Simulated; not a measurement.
## Cooling TeO2 (96 atoms) from the melt by DFT dynamics

What local order forms when TeO2 (96 atoms) is quenched by DFT dynamics?

Calculated with an electronic-structure code; Kohn-Sham DFT, r2SCAN+D3(BJ), PAW (set soft_2), plane waves.

**Experiments to compare with.** Atomic number density of pure TeO2 glass taken from the earlier X-ray diffraction study (as quoted in “Structure of TeO2 Glass and Melt by Reverse Monte Carlo Simulations of High-Energy X-Ray Diffraction Data Sets”, 2024, PMC11112585): number density 0.064 Å⁻³; number of O about Te 4.22 (by HEXRD, T(r)).

## Step 1: Set-up

The cell holds 96 atoms: 64 O and 32 Te. Cell: a = 11.447 Å, b = 11.447 Å, c = 11.447 Å, α = 90.0°, β = 90.0°, γ = 90.0°. 96 atoms (64 O, 32 Te) packed at random in a cube at 5.65 g/cm³ and pushed apart as soft spheres, cations and anions kept from their own kind; a start for melting by ab initio MD, not an equilibrated structure. The starting density is a measured one.

Limits known from the start: Only the Γ point is sampled, in a cell whose shortest periodic width is 11 Å. Spin–orbit coupling is left out, which matters for the levels of the heavy elements.

## Step 2: Single point at the start

A single point comes first, to see the forces before anything moves.

The input, input.yaml:

```yaml
crystal:
  lattice:
    - [11.4474, 0.0, 0.0]
    - [0.0, 11.4474, 0.0]
    - [0.0, 0.0, 11.4474]
  atoms:
    - { symbol: O, position: [0.26614, 0.20261, 0.49161] }
    - { symbol: O, position: [0.31149, 0.97225, 0.61743] }
    - { symbol: O, position: [0.57312, 0.28248, 0.92551] }
    - { symbol: O, position: [0.07743, 0.15033, 0.56314] }
    - { symbol: O, position: [0.7426, 0.59187, 0.87357] }
    - { symbol: O, position: [0.95489, 0.97279, 0.72494] }
    - { symbol: O, position: [0.9395, 0.32805, 0.35499] }
    - { symbol: O, position: [0.72759, 0.05421, 0.84484] }
    - { symbol: O, position: [0.10517, 0.40785, 0.7149] }
    - { symbol: O, position: [0.94996, 0.2152, 0.16668] }
    - { symbol: O, position: [0.28376, 0.45019, 0.45595] }
    - { symbol: O, position: [0.2845, 0.74864, 0.51104] }
    - { symbol: O, position: [0.83595, 0.6478, 0.55363] }
    - { symbol: O, position: [0.6069, 0.30621, 0.43726] }
    - { symbol: O, position: [0.24584, 0.69317, 0.83682] }
    - { symbol: O, position: [0.55159, 0.78741, 0.21191] }
    - { symbol: O, position: [0.7815, 0.99045, 0.17402] }
    - { symbol: O, position: [0.77839, 0.20096, 0.28213] }
    - { symbol: O, position: [0.05194, 0.48159, 0.08215] }
    - { symbol: O, position: [0.39309, 0.54182, 0.67076] }
    - { symbol: O, position: [0.23925, 0.86222, 0.97562] }
    - { symbol: O, position: [0.50543, 0.87489, 0.39465] }
    - { symbol: O, position: [0.09489, 0.11408, 0.94836] }
    - { symbol: O, position: [0.19329, 0.80518, 0.19083] }
    - { symbol: O, position: [0.70584, 0.9923, 0.56733] }
    - { symbol: O, position: [0.33465, 0.3496, 0.25686] }
    - { symbol: O, position: [0.4061, 0.93415, 0.13049] }
    - { symbol: O, position: [0.30531, 0.34498, 0.61833] }
    - { symbol: O, position: [0.60422, 0.67558, 0.54426] }
    - { symbol: O, position: [0.57577, 0.48408, 0.99624] }
    - { symbol: O, position: [0.98964, 0.66992, 0.93092] }
    - { symbol: O, position: [0.13642, 0.38677, 0.32948] }
    - { symbol: O, position: [0.33404, 0.07127, 0.96608] }
    - { symbol: O, position: [0.75713, 0.40747, 0.23271] }
    - { symbol: O, position: [0.99615, 0.19935, 0.7751] }
    - { symbol: O, position: [0.46822, 0.81283, 0.64179] }
    - { symbol: O, position: [0.66526, 0.78476, 0.93456] }
    - { symbol: O, position: [0.51002, 0.26712, 0.13844] }
    - { symbol: O, position: [0.16552, 0.90835, 0.42437] }
    - { symbol: O, position: [0.95818, 0.74502, 0.21027] }
    - { symbol: O, position: [0.05509, 0.32225, 0.94497] }
    - { symbol: O, position: [0.47993, 0.21816, 0.63107] }
    - { symbol: O, position: [0.56691, 0.05009, 0.04068] }
    - { symbol: O, position: [0.83552, 0.84687, 0.52431] }
    - { symbol: O, position: [0.49546, 0.8419, 0.85325] }
    - { symbol: O, position: [0.27718, 0.28241, 0.99939] }
    - { symbol: O, position: [0.96371, 0.56409, 0.72906] }
    - { symbol: O, position: [0.51269, 0.42686, 0.77291] }
    - { symbol: O, position: [0.44812, 0.06322, 0.34661] }
    - { symbol: O, position: [0.49499, 0.53441, 0.36946] }
    - { symbol: O, position: [0.78777, 0.59186, 0.3395] }
    - { symbol: O, position: [0.15333, 0.62916, 0.40666] }
    - { symbol: O, position: [0.72366, 0.38451, 0.7387] }
    - { symbol: O, position: [0.94868, 0.01187, 0.39505] }
    - { symbol: O, position: [0.22611, 0.1048, 0.31916] }
    - { symbol: O, position: [0.30147, 0.43748, 0.84218] }
    - { symbol: O, position: [0.01205, 0.96487, 0.0912] }
    - { symbol: O, position: [0.9948, 0.78215, 0.64703] }
    - { symbol: O, position: [0.39079, 0.64553, 0.03508] }
    - { symbol: O, position: [0.72097, 0.83057, 0.6966] }
    - { symbol: O, position: [0.31408, 0.64721, 0.23693] }
    - { symbol: O, position: [0.62986, 0.58695, 0.19863] }
    - { symbol: O, position: [0.7381, 0.24359, 0.08446] }
    - { symbol: O, position: [0.88908, 0.43754, 0.58596] }
    - { symbol: Te, position: [0.6548, 0.04711, 0.40956] }
    - { symbol: Te, position: [0.93354, 0.11075, 0.02409] }
    - { symbol: Te, position: [0.10452, 0.75865, 0.5132] }
    - { symbol: Te, position: [0.43331, 0.28763, 0.44333] }
    - { symbol: Te, position: [0.1244, 0.49351, 0.51279] }
    - { symbol: Te, position: [0.7531, 0.32879, 0.57253] }
    - { symbol: Te, position: [0.33844, 0.91835, 0.44669] }
    - { symbol: Te, position: [0.23965, 0.23354, 0.76938] }
    - { symbol: Te, position: [0.88631, 0.17356, 0.41667] }
    - { symbol: Te, position: [0.56773, 0.47884, 0.51819] }
    - { symbol: Te, position: [0.45176, 0.7018, 0.45647] }
    - { symbol: Te, position: [0.21245, 0.43559, 0.14058] }
    - { symbol: Te, position: [0.1281, 0.95165, 0.71775] }
    - { symbol: Te, position: [0.03784, 0.55865, 0.26766] }
    [... 12 atom lines left out ...]
    - { symbol: Te, position: [0.81779, 0.80595, 0.01753] }
    - { symbol: Te, position: [0.62641, 0.16486, 0.70982] }
    - { symbol: Te, position: [0.86223, 0.35708, 0.89495] }
    - { symbol: Te, position: [0.6352, 0.64398, 0.03365] }
    - { symbol: Te, position: [0.85422, 0.7535, 0.77909] }
    - { symbol: Te, position: [0.3117, 0.1788, 0.15011] }
kpoints:
  mp_grid: { grid: [1, 1, 1] }
hamiltonian:
  xc: r2scan
  dispersion: d3bj
scf:
  occupations: { method: fermi_dirac, width: 0.155 }
output:
  forces: true
```

The run is started by

```
> dft run input.yaml --threads 32 --pin off --max-ram 143360MiB --backend cuda --events-out ev --progress --plain --runs-dir out
```

Output:

```text
Warning: the engine holds no damping parameters fitted to this dispersion correction and functional, so the run takes those fitted to r2scan beside the three-body term, which d3bj leaves out (hamiltonian.dispersion, under Limitations)
band count auto-derived: 555 (N_el = 896.0; filled up to band 448; 544 by the electrons, moments and atoms)
Engine: dft, aarch64-unknown-linux-gnu
Pseudopotentials: kind: paw
Pseudopotential: O, paw, valence charge 6, recommended cutoff 500 eV (meta_gga), O.paw
Pseudopotential: Te, paw, valence charge 16, recommended cutoff 500 eV (meta_gga), Te.paw
[... 6 lines on functional and potentials left out ...]
device memory: the entry about to start is reckoned to put 5.4 GiB on a device that reports 182.5 GiB free
GPU FFT provider: cuFFT
GPU libraries: cuBLAS 13.8.1, cuFFT 12.4.0, cuSOLVER 12.3.2
GPU matrix products: emulated (plane waves: as basis.precision tells), large ones in fixed point in workspaces of 1.00 GiB
Crystal: 96 atoms, lattice volume = 1500.101 Å³
Basis set: ecut = 500 eV, 38089 PW (Γ), exchange–correlation on 360×360×360 points (64 copies of the dense FFT grid, shifted against one another)
Bands: 555, of which v1, the nominal top of the filled ones, is band 448 counted from 1 (447 counted from 0)
Symmetry: 1 space group operations
Space group: P1 (ITA 1), of the structure as read, at distance tolerance 1.1e-4 Å
k-points: 1
[... 7 lines on functional and potentials left out ...]
Initial density: superposition of atomic densities (neutral atoms: chi_scale 0, normalization atom), corrected by the library's trained network
Initial wavefunctions: pseudopotential atomic-orbital guess
GPU buffer pool allocated for 729000 grid points (all kernels)
GPU transforms: local potential: pruned to the plane-wave sphere, on 81×81×81; band sums: pruned to the plane-wave sphere, on 90×90×90
Functional: x = r2scan, c = r2scan; τ floored in thin density (d = 2e-4 eV/Å³)
SCF iter   1: F=—  HF=-260019.200453 eV  |F-HF|=—  |Δ(HF+E_count)|=         —  Δρ=2.11e-2  dr2=1.40e1  dr2_τ=2.62e0  ethr=1.77e-3  ⟨swp⟩=5.0  Hψ=2110  notcnv=0  defer=27
preconditioner: auto → LDOS  [metal: Δε(μ)=0.056 eV  Ē_g=11.219 eV  σ=0.155 eV  W_gap=0.09  n_scr=388 (ndim 8)  ℏωp=23.0 eV  f_vac=0.060  D(μ)=55.33/eV (n_scr^D=460)  β→1.0]
SCF iter   2: F=—  HF=-260019.778872 eV  |F-HF|=—  |Δ(HF+E_count)|=   5.78e-1  Δρ=1.01e-2  dr2=2.63e0  dr2_τ=4.95e-1  ethr=1.57e-3  ⟨swp⟩=2.0  Hψ=684  notcnv=0  defer=34
SCF iter   3: F=—  HF=-260019.637715 eV  |F-HF|=—  |Δ(HF+E_count)|=   1.41e-1  Δρ=3.18e-3  dr2=2.46e-1  dr2_τ=1.07e-2  ethr=2.93e-4  ⟨swp⟩=2.0  Hψ=1020  notcnv=0  defer=34
SCF iter   4: F=—  HF=-260019.621670 eV  |F-HF|=—  |Δ(HF+E_count)|=   1.60e-2  Δρ=1.21e-3  dr2=3.01e-2  dr2_τ=1.98e-3  ethr=2.75e-5  ⟨swp⟩=2.0  Hψ=779  notcnv=0  defer=34
SCF iter   5: F=—  HF=-260019.624820 eV  |F-HF|=—  |Δ(HF+E_count)|=   3.15e-3  Δρ=4.60e-4  dr2=4.16e-3  dr2_τ=2.81e-4  ethr=3.36e-6  ⟨swp⟩=2.0  Hψ=804  notcnv=0  defer=34
SCF iter   6: F=—  HF=-260019.611114 eV  |F-HF|=—  |Δ(HF+E_count)|=   1.37e-2  Δρ=1.97e-4  dr2=7.23e-4  dr2_τ=3.47e-5  ethr=4.64e-7  ⟨swp⟩=2.0  Hψ=859  notcnv=0  defer=34
SCF iter   7: F=—  HF=-260019.618561 eV  |F-HF|=—  |Δ(HF+E_count)|=   7.45e-3  Δρ=7.20e-5  dr2=9.92e-5  dr2_τ=5.57e-6  ethr=8.07e-8  ⟨swp⟩=2.0  Hψ=688  notcnv=0  defer=34
SCF iter   8: F=—  HF=-260019.618553 eV  |F-HF|=—  |Δ(HF+E_count)|=   7.87e-6  Δρ=2.86e-5  dr2=1.45e-5  dr2_τ=7.26e-7  ethr=1.11e-8  ⟨swp⟩=2.0  Hψ=974  notcnv=0  defer=34
SCF iter   9: F=—  HF=-260019.618553 eV  |F-HF|=—  |Δ(HF+E_count)|=   2.84e-8  Δρ=1.36e-5  dr2=3.65e-6  dr2_τ=1.38e-7  ethr=1.62e-9  ⟨swp⟩=2.0  Hψ=654  notcnv=0  defer=34
SCF iter  10: F=-260019.618552 eV  HF=-260019.618553 eV  |F-HF|=5.00e-7  |Δ(HF+E_count)|=   8.41e-8  Δρ=5.66e-6  dr2=6.11e-7  dr2_τ=2.35e-8  ethr=1.12e-10  ⟨swp⟩=4.0  Hψ=1664  notcnv=0
SCF 1 converged in 10 iterations: F = -260019.618552 eV  dr2 = 6.11e-7
  greatest PAW one-centre occupation: 0.998 electrons in one spin orbital (limit 2), on the Te atom at site 93 (counted from 0), in its partial waves of l = 2
SCF converged after 10 iterations
Free energy (F): -260019.618552 eV
Harris-Foulkes:  -260019.618553 eV  (|F-HF|=5.00e-7)
Internal energy: -260014.801586 eV  (E = F + TS)
E sigma→0 (E₀):  -260017.210069 eV
Entropy (-TS):   -4.816966 eV (-50.177 meV/atom)
Fermi energy:    7.596187 eV
--- Per-component energies (eV) ---
  E_band       = -10132.087762
  E_kinetic    = 16792.959856
  E_local      = -65208.283226  (includes V_loc(G=0)·N_el)
  E_nonlocal   = -6894.221042
  E_hartree    = 34748.194700
  E_xc         = -8273.914065
  E_vxc        = -10221.367950  (∫ρ·V_xc dr)
  E_paw        = -160121.594134  (= ΣΔE_a)
  E_vpaw       = -14767.664084  (= ΣTr[D̂ρ^β])
  E_aug_tail   = 0.059066  (compensation charges beyond the density's cutoff)
  E_vtau       = 670.042452  (kinetic-family band-sum trace: ∫τ·v_τ [+ j·A + Jᵃ·Aᵃ] dr)
  E_ewald      = -71055.151425
  E_disp       = -9.922473  (pairwise vdW)
  E_core_change = 7.071156  (= ΣΔE_core)
  E_smearing   = -4.816966  (= −TS)
  E_closure    = 0.000000  (closes the sum)
  Σ components = -260019.618552   (vs F -260019.618552, Δ=0.00e0)
--- Forces (eV/Å), atoms counted from 1 ---
[... 96 lines of forces left out ...]
  max |Σ_I F_I| component: 4.25e-4 eV/Å
```

Elapsed: 2.2 s, on 1 × NVIDIA GB200 with 32 threads of Arm Neoverse V2, shared host; peak memory 1.5 GiB; 5.1 s of CPU time.

That memory is the host's; the program planned up to 5.4 GiB on the GPU. Forces of this run were stored rounded, and per-atom blocks of the log weren't kept.

Notices of the run: dispersion damping borrowed.

Read from the output:

```yaml
free_energy: -260019.6186 eV
free_energy_per_atom: -2708.5377 eV/atom
scf_cycles: 10
r_m_s_force_component: 1.945 eV/Å
longest_force: 8.721 eV/Å
fermi_energy: 7.596 eV
```

The r.m.s. force component of 1.9 eV/Å sets the starting point.

Length of the force by element:

```
element  coordination  atoms  mean length of the force (eV/Å)  spread  least  most
      O           all     64                             1.99   0.904  0.443  4.14
     Te           all     32                             4.51    2.03  0.914  8.72
```

## Step 3: Melting at 1800 K

The random start is held at a high temperature, to make it forget its packing.

input.yaml: that of step 2 with these lines changed.

```diff
@@ -16 +16,8 @@
   forces: true
+md:
+  timestep: 2
+  n_steps: 280
+  ensemble: nvt_langevin
+  temperature: 1800
+  initial_velocities: maxwell_boltzmann
+  seed: 9548
```

Output:

```text
Warning: md: disabling space-group detection — thermal motion breaks the input geometry's symmetry, so no spatial operation reduces the k-mesh or symmetrises the density; time reversal is kept, so that k and −k are solved as one point where they differ and the mesh holds both, and exact exchange and, on two spinor components, a DFT+U term hold to it where the run has them: [...]
[...]
Crystal: 96 atoms, lattice volume = 1500.101 Å³
Basis set: ecut = 500 eV, 38089 PW (Γ), exchange–correlation on 360×360×360 points (64 copies of the dense FFT grid, shifted against one another)
Bands: 555, of which v1, the nominal top of the filled ones, is band 448 counted from 1 (447 counted from 0)
Symmetry: 1 space group operations
k-points: 1
[...]
SCF iter   1: F=—  HF=-260019.200452 eV  |F-HF|=—  |Δ(HF+E_count)|=         —  Δρ=2.11e-2  dr2=1.40e1  dr2_τ=2.62e0  ethr=1.77e-3  ⟨swp⟩=5.0  Hψ=2110  notcnv=0  defer=27
[...]
SCF iter   2: F=—  HF=-260019.778872 eV  |F-HF|=—  |Δ(HF+E_count)|=   5.78e-1  Δρ=1.01e-2  dr2=2.63e0  dr2_τ=4.95e-1  ethr=1.57e-3  ⟨swp⟩=2.0  Hψ=684  notcnv=0  defer=34
[...]
SCF iter  12: F=-260019.618553 eV  HF=-260019.618553 eV  |F-HF|=2.79e-8  |Δ(HF+E_count)|=   3.00e-9  Δρ=1.29e-6  dr2=3.34e-8  dr2_τ=1.21e-9  ethr=1.07e-11  ⟨swp⟩=3.0  Hψ=1469  notcnv=0
SCF 1 converged in 12 iterations: F = -260019.618553 eV  dr2 = 3.34e-8
[...]
md step     0: t =     0.00 fs  T =  1781.3 K  F+E_penalty+E_count = -260019.61855282 eV  E_kin = 22.103460 eV  (12 SCF iters)
[... from here on, the SCF cycles and remarks between the steps are left out ...]
md step    18: t =    36.00 fs  T =  4396.1 K  F+E_penalty+E_count = -260066.49825556 eV  E_kin = 54.550568 eV  (13 SCF iters, 3 dispersion substeps)
md step    39: t =    78.00 fs  T =  3343.6 K  F+E_penalty+E_count = -260071.32052011 eV  E_kin = 41.490854 eV  (11 SCF iters, 3 dispersion substeps)
md step    60: t =   120.00 fs  T =  2962.1 K  F+E_penalty+E_count = -260080.99199107 eV  E_kin = 36.756833 eV  (13 SCF iters, 3 dispersion substeps)
md step    81: t =   162.00 fs  T =  2370.9 K  F+E_penalty+E_count = -260088.59282153 eV  E_kin = 29.419798 eV  (13 SCF iters, 3 dispersion substeps)
md step   102: t =   204.00 fs  T =  2429.5 K  F+E_penalty+E_count = -260094.86227820 eV  E_kin = 30.148067 eV  (11 SCF iters, 3 dispersion substeps)
md step   123: t =   246.00 fs  T =  2401.7 K  F+E_penalty+E_count = -260100.50042570 eV  E_kin = 29.803038 eV  (12 SCF iters, 3 dispersion substeps)
md step   144: t =   288.00 fs  T =  2127.6 K  F+E_penalty+E_count = -260106.91687785 eV  E_kin = 26.401513 eV  (12 SCF iters)
md step   165: t =   330.00 fs  T =  2006.1 K  F+E_penalty+E_count = -260110.89631001 eV  E_kin = 24.893349 eV  (11 SCF iters)
md step   186: t =   372.00 fs  T =  2187.9 K  F+E_penalty+E_count = -260113.29088492 eV  E_kin = 27.149566 eV  (10 SCF iters)
md step   207: t =   414.00 fs  T =  1979.1 K  F+E_penalty+E_count = -260116.32343623 eV  E_kin = 24.559015 eV  (9 SCF iters)
md step   225: t =   450.00 fs  T =  2028.6 K  F+E_penalty+E_count = -260118.36563124 eV  E_kin = 25.172740 eV  (10 SCF iters)
md step   228: t =   456.00 fs  T =  2057.6 K  F+E_penalty+E_count = -260119.14906178 eV  E_kin = 25.533178 eV  (10 SCF iters)
md step   231: t =   462.00 fs  T =  1901.2 K  F+E_penalty+E_count = -260117.35843096 eV  E_kin = 23.591535 eV  (10 SCF iters)
md step   234: t =   468.00 fs  T =  1743.0 K  F+E_penalty+E_count = -260115.20404999 eV  E_kin = 21.629431 eV  (10 SCF iters)
md step   237: t =   474.00 fs  T =  1679.7 K  F+E_penalty+E_count = -260114.59003794 eV  E_kin = 20.843765 eV  (9 SCF iters)
md step   240: t =   480.00 fs  T =  1697.9 K  F+E_penalty+E_count = -260115.81892801 eV  E_kin = 21.068650 eV  (13 SCF iters)
md step   243: t =   486.00 fs  T =  1741.5 K  F+E_penalty+E_count = -260116.37536824 eV  E_kin = 21.610200 eV  (10 SCF iters)
md step   246: t =   492.00 fs  T =  1808.3 K  F+E_penalty+E_count = -260116.46067384 eV  E_kin = 22.438846 eV  (10 SCF iters)
md step   249: t =   498.00 fs  T =  1893.5 K  F+E_penalty+E_count = -260116.69439711 eV  E_kin = 23.496754 eV  (10 SCF iters)
md step   252: t =   504.00 fs  T =  1955.7 K  F+E_penalty+E_count = -260117.37702858 eV  E_kin = 24.267783 eV  (9 SCF iters)
md step   255: t =   510.00 fs  T =  1999.0 K  F+E_penalty+E_count = -260117.57450905 eV  E_kin = 24.805450 eV  (10 SCF iters)
md step   258: t =   516.00 fs  T =  1944.0 K  F+E_penalty+E_count = -260116.74384096 eV  E_kin = 24.122554 eV  (9 SCF iters)
md step   261: t =   522.00 fs  T =  2006.7 K  F+E_penalty+E_count = -260116.43023421 eV  E_kin = 24.900662 eV  (9 SCF iters)
md step   264: t =   528.00 fs  T =  2026.9 K  F+E_penalty+E_count = -260116.39785517 eV  E_kin = 25.151717 eV  (10 SCF iters)
md step   267: t =   534.00 fs  T =  1973.3 K  F+E_penalty+E_count = -260115.74345862 eV  E_kin = 24.487004 eV  (10 SCF iters)
md step   270: t =   540.00 fs  T =  2038.9 K  F+E_penalty+E_count = -260115.93830189 eV  E_kin = 25.300376 eV  (13 SCF iters)
md step   273: t =   546.00 fs  T =  2057.1 K  F+E_penalty+E_count = -260115.67518269 eV  E_kin = 25.526921 eV  (10 SCF iters)
md step   276: t =   552.00 fs  T =  1800.8 K  F+E_penalty+E_count = -260114.71361367 eV  E_kin = 22.346099 eV  (11 SCF iters)
md step   279: t =   558.00 fs  T =  1765.9 K  F+E_penalty+E_count = -260114.64965663 eV  E_kin = 21.913481 eV  (10 SCF iters)
md step   280: t =   560.00 fs  T =  1753.8 K  F+E_penalty+E_count = -260114.78057455 eV  E_kin = 21.762470 eV  (13 SCF iters)
SCF converged after 13 iterations
the last check of whether an eigenvalue changes by more than its tolerance under the output density was not made (final_scf_spared)
Free energy (F): -260114.780575 eV
[...]
Internal energy: -260114.128997 eV  (E = F + TS)
E sigma→0 (E₀):  -260114.454786 eV
Entropy (-TS):   -0.651578 eV (-6.787 meV/atom)
Fermi energy:    8.311845 eV
[...]
--- Forces (eV/Å), atoms counted from 1 ---
[... 96 lines of forces left out ...]
  max |Σ_I F_I| component: 1.13e-4 eV/Å
--- MD trajectory: 280 steps, t = 0.0 → 560.0 fs ---
  final state: T = 1753.8 K   F+E_penalty+E_count = -260114.78057455 eV   E_kin = 21.762470 eV
```

Wall time 4.3 min (1 × NVIDIA GB200 with 32 threads); peak memory 1.7 GiB.

That memory is the host's.

The program notes that it switched symmetry off.

The trajectory, sampled:

```
time (fs)  T (K)  potential (meV/atom)
      0.0   1781                   0.0
     42.0   4336                -507.3
     78.0   3344                -538.6
    114.0   2996                -635.6
    150.0   2499                -717.1
    186.0   2451                -748.2
    222.0   2611                -820.7
    264.0   2602                -904.0
    300.0   2160                -917.5
    336.0   1866                -935.3
    372.0   2188                -975.8
    408.0   1891                -995.0
    444.0   1856               -1001.4
    486.0   1741               -1007.9
    522.0   2007               -1008.5
    560.0   1754                -991.3
```

Mean square displacement from the first frame to the last: O 3.7 Å², Te 1.7 Å².

Mean square displacement against time lag:

```
time lag (fs)   O (Å²)  Te (Å²)
            2  0.00153   1.9e-4
           12   0.0505  0.00673
           24    0.165   0.0249
           36    0.288   0.0511
           48    0.400   0.0827
           58    0.486    0.112
           70    0.583    0.148
           82    0.675    0.184
           94    0.766    0.222
          106    0.855    0.259
          116    0.926    0.289
          128     1.00    0.326
          140     1.08    0.362
          152     1.15    0.397
          164     1.21    0.432
          174     1.27    0.461
          186     1.33    0.496
          198     1.39    0.532
          210     1.45    0.568
          222     1.51    0.604
          232     1.56    0.635
          244     1.62    0.673
          256     1.69    0.711
          268     1.76    0.749
          280     1.82    0.786
```

Over the second half of 560 fs the temperature averages 1996 K with swings of 156 K r.m.s. From first frame to last O has the largest mean square displacement, 3.7 Å² at the end; the farthest move is 4.12 Å. By the end of the lags followed (0.28 ps), the least mobile element has a mean square displacement of 0.79 Å², too little over such short lags to show that the memory of the start is lost. The run spans 0.56 ps, too short for its means to be equilibrium values.

[end of part 1 of 5]

[Logs are printed without paths, hosts, clocks, repeated set-up lines and the standing remarks that a program may print on its own settings, such as how far it seeks lower states.]

[Hosts, paths, dates, database ids (printed as entryN), source tags and the programs' standing remarks are cut or masked in the printed files.]
